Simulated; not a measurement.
Some values are withheld and marked by numbers in brackets.

### The (100) face of CsCl-type MgRh (slab Mg4Rh5): surface electronic structure

The cell holds 9 atoms: 5 Rh and 4 Mg. Its edges and angles: a = 3.099 Å, b = 3.099 Å, c = 26.397 Å, α = 90.0°, β = 90.0°, γ = 90.0°. It derives from MgRh. How the cell was made: not stoichiometric; both faces alike.; then relaxed. Regions: L1, 1 atom (1 Rh); L2, 1 atom (1 Mg); L3, 1 atom (1 Rh); mid, 1 atom (1 Rh); rest, 5 atoms (3 Mg and 2 Rh). Vacuum lies along c.

```xyz
9
Lattice="3.0992 0.0000 0.0000 0.0000 3.0992 0.0000 0.0000 0.0000 26.3968" Properties=species:S:1:pos:R:3
Rh    1.5496    1.5496   19.1904
Mg    3.0992    3.0992   17.7875
Rh    1.5496    1.5496   16.2788
Mg    3.0992    3.0992   14.7480
Rh    1.5496    1.5496   13.1984
Mg    3.0992    3.0992   11.6488
Rh    1.5496    1.5496   10.1180
Mg    3.0992    3.0992    8.6093
Rh    1.5496    1.5496    7.2064
```

* method: DFT, PBEsol, plane-wave PAW, default files, scalar-relativistic (and 1 further level or step)
* program: unnamed code
* settings of one run: cutoff 420 eV, 12×12×1 k-mesh, Fermi-Dirac occupations, smearing width 0.05 eV, photon energies (21.2, 100, 250, 1486.7, 5414.7) eV, gaussian fwhm 0.15 eV, lorentzian fwhm at zero 0.1 eV, lorentzian slope 0.03 eV per eV, sample temperature 300 K, light linear, emission gaussian fwhm 0.5 eV, DOS method Gaussian, spectral half width 0.15 eV, supercell matrix ([1, 0, 0], [0, 1, 0], [0, 0, 1]), primitive lattice ([3.0992, 0.0, 0.0], [0.0, 3.0992, 0.0], [0.0, 0.0, 26.3968]) Å, paw, PAW set soft 2
* cost: 4 runs, 67 s in all on 4 threads of Arm Neoverse V1, shared host (the runs of this entry)
* notes: The program’s warnings: xc potential rough in thin density.
* work function: [1]
* states held at the top: -0.04 eV at X (38 % on each face); 0.14 eV at Γ (49 % on each face); 0.14 eV at Γ (49 % on each face); -0.17 eV at Γ (39 % on each face)
* Rh 4d centre of the filled part above −10 eV, from the plotted curve, layer 1: -1.28 eV
* Rh 4d centre of the filled part above −10 eV, from the plotted curve, layer 3: -1.80 eV
* Rh 4d centre of the filled part above −10 eV, from the plotted curve, middle: -1.69 eV

Q: Give the missing entries.

[1] work function (Mg4Rh5): 4.55 eV. The Fermi level of the (100) face of CsCl-type MgRh (slab Mg4Rh5) lies 4.55 eV below the vacuum.

[Logs are printed without paths, hosts, clocks, repeated set-up lines and the standing remarks that a program may print on its own settings, such as how far it seeks lower states.]

[Hosts, paths, dates, database ids (printed as entryN), source tags and the programs' standing remarks are cut or masked in the printed files.]

[Maps of the electrostatic potential energy from the program leave out the sawtooth potential of an applied field or a dipole correction, so their vacuum need not be flat; work functions include it.]
